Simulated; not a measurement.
# Band gap of LuBrO (layers cut from the bulk crystal) from density functionals to GW

Aim: the gap of LuBrO (layers cut from the bulk crystal) at several levels of theory on one structure, with the time that each takes.

Program: an electronic-structure code. Level of theory: density functionals, hybrids and G0W0, plane waves, PAW. Results are calculated unless marked as measured.

Report form: the programs' logs are mostly left out.

In doubt: one-shot GW on d or f shells is unsure (step 5), so the values of those runs are not to be relied on.

## (1) The starting structure

The cell holds 12 atoms: 4 Br, 4 Lu and 4 O. Cell: a = 3.702 Å, b = 3.702 Å, c = 50.000 Å, α = 90.0°, β = 90.0°, γ = 90.0°. It derives from LuBrO. Regions: layer 1, 6 atoms (2 Br, 2 Lu and 2 O); layer 2, 6 atoms (2 Br, 2 Lu and 2 O). Vacuum lies along c.

The structure was relaxed with PBEsol-D3(BJ). At the settings of the band run the largest force is still 0.08 eV/Å. The runs that relaxed it are not among those shown. Spin-orbit coupling is left out unless a step names it. The Coulomb interaction is cut off across the vacuum.

The logs state that the PAW files were generated under PBE.

## (2) PBEsol on the 6×6×1 mesh

Levels along a band path and on the mesh show where this functional puts the band edges.

This step: DFT, PBEsol, plane waves, PAW; PAW set soft_1.

Input file input.yaml:

```yaml
crystal:
  lattice:
    - [3.7022757073, 0.0, 0.0]
    - [0.0, 3.7022757073, 0.0]
    - [0.0, 0.0, 50.0]
  atoms:
    - { symbol: Br, position: [0.5, 0.0, 0.3659952956] }
    - { symbol: Lu, position: [0.0, 0.5, 0.3985863962] }
    - { symbol: O, position: [0.5, 0.5, 0.4208346672] }
    - { symbol: O, position: [0.0, 0.0, 0.4208346672] }
    - { symbol: Lu, position: [0.5, 0.0, 0.4431254254] }
    - { symbol: Br, position: [0.0, 0.5, 0.4748682012] }
    - { symbol: Br, position: [0.5, 0.0, 0.5251317988] }
    - { symbol: Lu, position: [0.0, 0.5, 0.5568745746] }
    - { symbol: O, position: [0.5, 0.5, 0.5791653328] }
    - { symbol: O, position: [0.0, 0.0, 0.5791653328] }
    - { symbol: Lu, position: [0.5, 0.0, 0.6014136038] }
    - { symbol: Br, position: [0.0, 0.5, 0.6340047044] }
  periodic: [true, true, false]
kpoints:
  mp_grid: { grid: [6, 6, 1] }
  band_path:
    path: [[0, 0, 0], [0.5, 0, 0], [0.5, 0.5, 0], [0, 0.5, 0], [0, 0, 0]]
    npoints: 10
hamiltonian:
  xc: pbesol
  pseudopotentials: { kind: paw, paw: { folder: soft_1 }, xc_functional: pbe }
scf:
  occupations: { method: fermi_dirac, width: 0.02 }
  n_extra_bands: 8
output:
  eigenvalues: true
  forces: true
  stress: true
  write_density: true
  write_potential: true
  elf: true
  volumetric_format: npy
```

The run is started by

```console
> dft run input.yaml --threads 3 --pin off --max-ram 92160MiB --backend cuda --events-out ev --progress --plain --runs-dir out --devices 1 --max-vram 13GiB
```

Run time: 26 s. Hardware: 1 × NVIDIA H100 80GB HBM3 (shared by 6 runs) with 3 threads of AMD EPYC 7R13 (Zen 3), shared host; peak memory 1.3 GiB.

This step gave:

- filled bands: 76
- gap: 4.149 eV
- valence top at: Γ
- conduction bottom at: Γ
- least direct gap: 4.149 eV
- cell height: 50.00 Å
- thickness between outer atoms: 13.40 Å
- ionisation potential (top face): 7.044 eV
- electron affinity (top face): 2.895 eV

Over mesh and path the gap is 4.149 eV, direct, at k = Γ. The program's warnings for this run: xc potential rough in thin density.

## (3) PBEsol+SOC on the 6×6×1 mesh

This run has two-component orbitals with spin-orbit coupling.

This step: DFT, PBEsol with spin-orbit coupling, plane waves, PAW; PAW set soft_1.

input.yaml, as its differences from that of step 2:

```diff
@@ -22,10 +22,13 @@
   band_path:
-    path: [[0, 0, 0], [0.5, 0, 0], [0.5, 0.5, 0], [0, 0.5, 0], [0, 0, 0]]
-    npoints: 10
+    path: [[0.0, 0.0, 0.0], [0.5, 0.0, 0.0], [0.5, 0.5, 0.0], [0.0, 0.5, 0.0]]
+    npoints: 1
 hamiltonian:
   xc: pbesol
-  pseudopotentials: { kind: paw, paw: { folder: soft_1 }, xc_functional: pbe }
+  pseudopotentials: { kind: paw_fr, paw: { folder: soft_1 }, xc_functional: pbe }
 scf:
-  occupations: { method: fermi_dirac, width: 0.02 }
-  n_extra_bands: 8
+  occupations: { method: fixed }
+  n_extra_bands: 16
+magnetization:
+  noncollinear: true
+  spin_orbit: true
 output:
@@ -34,5 +37 @@
   stress: true
-  write_density: true
-  write_potential: true
-  elf: true
-  volumetric_format: npy
```

The job ended after 25 s (1 × NVIDIA H100 80GB HBM3 (shared by 6 runs) with 3 threads; peak memory 1.5 GiB).

Numbers from this step:

- gap: 3.995 eV
- valence top at: Γ
- conduction bottom at: Γ
- least direct gap: 3.995 eV
- cell height: 50.00 Å
- thickness between outer atoms: 13.40 Å
- ionisation potential (top face): 6.893 eV
- electron affinity (top face): 2.898 eV

Over mesh and listed points the gap is 3.995 eV, direct, at k = Γ. PBEsol+SOC against PBEsol: 3.995 − 4.149 = −0.154 eV, with the same mesh, set of files (read in its fully relativistic form for the spin-orbit run) and cutoff, and both edges at the same k points. The spin-orbit run sees mesh and listed points alone, so its gap is an upper bound: the coupling can move an edge off these points, and the change over the zone, its sign included where it is small, is not known.

## (4) HSE06 on the 6×6×1 mesh

HSE06 mixes in a quarter of exact exchange at short range.

This step: DFT, HSE06, plane waves, PAW; PAW set soft_1.

input.yaml, as its differences from that of step 3:

```diff
@@ -25,13 +25,12 @@
 hamiltonian:
-  xc: pbesol
-  pseudopotentials: { kind: paw_fr, paw: { folder: soft_1 }, xc_functional: pbe }
+  xc: hse06
+  pseudopotentials: { kind: paw, paw: { folder: soft_1 } }
 scf:
   occupations: { method: fixed }
-  n_extra_bands: 16
-magnetization:
-  noncollinear: true
-  spin_orbit: true
+  n_extra_bands: 8
 output:
   eigenvalues: true
-  forces: true
-  stress: true
+  write_density: true
+  write_potential: true
+  elf: true
+  volumetric_format: npy
```

The job ended after 2.6 min (1 × NVIDIA H100 80GB HBM3 (shared by 6 runs) with 3 threads; peak memory 2.9 GiB).

This step gave:

```yaml
gap: 5.643 eV
valence_top_at: Γ
conduction_bottom_at: Γ
least_direct_gap: 5.643 eV
ionisation_potential_top_face: 7.947 eV
electron_affinity_top_face: 2.305 eV
exact_exchange_fraction: 0.25
```

Over mesh and listed points the gap is 5.643 eV, direct, at k = Γ. HSE06 against PBEsol: 5.643 − 4.149 = +1.494 eV, with the same mesh, files and cutoff, and both edges at the same k points. The program's warnings for this run: xc potential rough in thin density.

## (5) G0W0@PBEsol, 6×6×1 mesh, 815 empty bands, screening to 65 eV, PAW set soft_1 files

G0W0 replaces the xc potential by a self-energy built once from the orbitals of the start. Levels are corrected in the window of bands that the input names, at points of the mesh.

This step: G0W0 on PBEsol, plane waves, PAW; PAW set soft_1.

input.yaml, as its differences from that of step 4:

```diff
@@ -21,16 +21,13 @@
   mp_grid: { grid: [6, 6, 1] }
-  band_path:
-    path: [[0.0, 0.0, 0.0], [0.5, 0.0, 0.0], [0.5, 0.5, 0.0], [0.0, 0.5, 0.0]]
-    npoints: 1
 hamiltonian:
-  xc: hse06
-  pseudopotentials: { kind: paw, paw: { folder: soft_1 } }
+  xc: pbesol
+  pseudopotentials: { kind: paw, paw: { folder: soft_1 }, xc_functional: pbe }
 scf:
   occupations: { method: fixed }
-  n_extra_bands: 8
-output:
-  eigenvalues: true
-  write_density: true
-  write_potential: true
-  elf: true
-  volumetric_format: npy
+  convergence: { dr2_threshold: 1.0e-10 }
+gw:
+  n_empty_bands: 815
+  ecut_chi: 65.0
+  qp_bands: [v4, c4]
+  qp_kpoints: band_edges
+  screening: { model: contour_deformation }
```

Wall time 5.3 min (1 × NVIDIA H100 80GB HBM3 (shared by 6 runs) with 3 threads); peak memory 4.7 GiB; 9.4 min of CPU time.

Numbers from this step:

- bands summed: 891
- plane waves in the screening matrix: 861
- G0W0 gap over the corrected points: 6.082 eV
- k of the valence top: 0, 0, 0
- k of the conduction bottom: 0, 0, 0
- starting gap on the mesh: 4.149 eV
- Z at the valence top: 0.7893
- Z at the conduction bottom: 0.8330
- least direct G0W0 gap over the corrected points: 6.082 eV

Over 8 of 10 irreducible mesh points the G0W0 gap is 6.082 eV, direct, at k = Γ. The PBEsol gap of this run on the mesh is 4.149 eV. The two states that bound the G0W0 gap lie that far apart at the start, so the correction of the gap is 6.082 − 4.149 = +1.933 eV.

## (6) All levels together

Each gap is the least one over the points named; times are wall times on shared hosts, not benchmarks. A G0W0 time includes the run's own self-consistent start. Runs with listed points see these and the mesh alone, so an edge that moves elsewhere is missed. Rows marked * are further runs, not shown as steps, whose inputs differ from the G0W0 step on the same start in the columns given; solver thresholds can differ too.

| level | mesh | files, cutoff | bands summed, screening | points | gap (eV) | valence top | conduction bottom | least direct gap (eV) | time |
| --- | --- | --- | --- | --- | --- | --- | --- | --- | --- |
| PBEsol | 6×6×1 | soft_1 PAW, 420 eV | - | mesh and path | 4.149 | Γ | Γ | 4.149 | 26 s |
| PBEsol+SOC | 6×6×1 | soft_1 PAW, 420 eV | - | mesh and listed points | 3.995 | Γ | Γ | 3.995 | 25 s |
| HSE06 | 6×6×1 | soft_1 PAW, 420 eV | - | mesh and listed points | 5.643 | Γ | Γ | 5.643 | 2.6 min |
| G0W0@PBEsol* | 6×6×1 | soft_1 PAW, 420 eV | 412, 36 eV | all 10 irreducible mesh points | 6.166 | Γ | Γ | 6.166 | 3.3 min |
| G0W0@PBEsol | 6×6×1 | soft_1 PAW, 420 eV | 891, 65 eV | 8 of 10 irreducible mesh points | 6.082 | Γ | Γ | 6.082 | 5.3 min |

## (7) Summary of results

- PBEsol, over mesh and path: 4.149 eV
- PBEsol+SOC, over mesh and listed points: 3.995 eV
- HSE06, over mesh and listed points: 5.643 eV
- G0W0@PBEsol (891 bands, 6×6×1), over 8 of 10 irreducible mesh points: 6.082 eV
- known limits: finite bands, screening cutoff and k mesh; no spin-orbit coupling in G0W0; screening cutoff under 40 eV in some runs

**Reading.** The rows run from 3.995 eV (PBEsol+SOC) to 6.166 eV (G0W0@PBEsol (412 bands, 6×6×1)). They differ in bands and screening cutoff of G0W0 and the points over which the gap was sought as well as in level, so only pairs that share these are like for like. PBEsol+SOC against PBEsol: 3.995 − 4.149 = −0.154 eV, with the same mesh, set of files (read in its fully relativistic form for the spin-orbit run) and cutoff, and both edges at the same k points. The spin-orbit run sees mesh and listed points alone, so its gap is an upper bound: the coupling can move an edge off these points, and the change over the zone, its sign included where it is small, is not known. HSE06 against PBEsol: 5.643 − 4.149 = +1.494 eV, with the same mesh, files and cutoff, and both edges at the same k points. G0W0@PBEsol (891 bands, 6×6×1) moves the gap of its own start on the mesh by 6.082 − 4.149 = +1.933 eV, between the same two levels. Both edges that PBEsol shows over mesh and path lie at k points where levels were corrected. Levels at other points were not corrected, so a lower G0W0 gap elsewhere in the zone is not ruled out. What spin-orbit coupling does to the G0W0 levels was not computed, so no sum with the G0W0 gap is formed. For G0W0@PBEsol: from 412 bands and 36 eV to 891 bands and 65 eV the gap moves by 6.082 − 6.166 = −0.084 eV; bands and screening cutoff rise together, so their parts are not told apart. Two runs can't test a law of convergence, so the limit is not known. The G0W0 runs are scalar-relativistic. The cell holds Lu; where the f levels lie against the gap was not analysed here. No pair of G0W0 runs that differ in the mesh alone is shown (6×6×1 is a supercell whose nearest images lie 22 Å apart), so the error from the mesh is not known here. G0W0 is shown with one set of atomic data (soft_1 PAW), so the error from the files is not known here. A screening cutoff under 40 eV is crude: G0W0@PBEsol with 412 bands at 36 eV.

[Paths, hosts, dates, memory and timing lines, banners, echoed tables and standing remarks are left out of the program output.]

[Logs are printed without paths, hosts, clocks, repeated set-up lines and the standing remarks that a program may print on its own settings, such as how far it seeks lower states.]

[Runs of the session that timed out or met a known fault of the program may be left out.]

[Cells called generated may have been cut or substituted from an entry of the Crystallography Open Database or the Materials Project.]

[Hosts, paths, dates, database ids (printed as entryN), source tags and the programs' standing remarks are cut or masked in the printed files.]
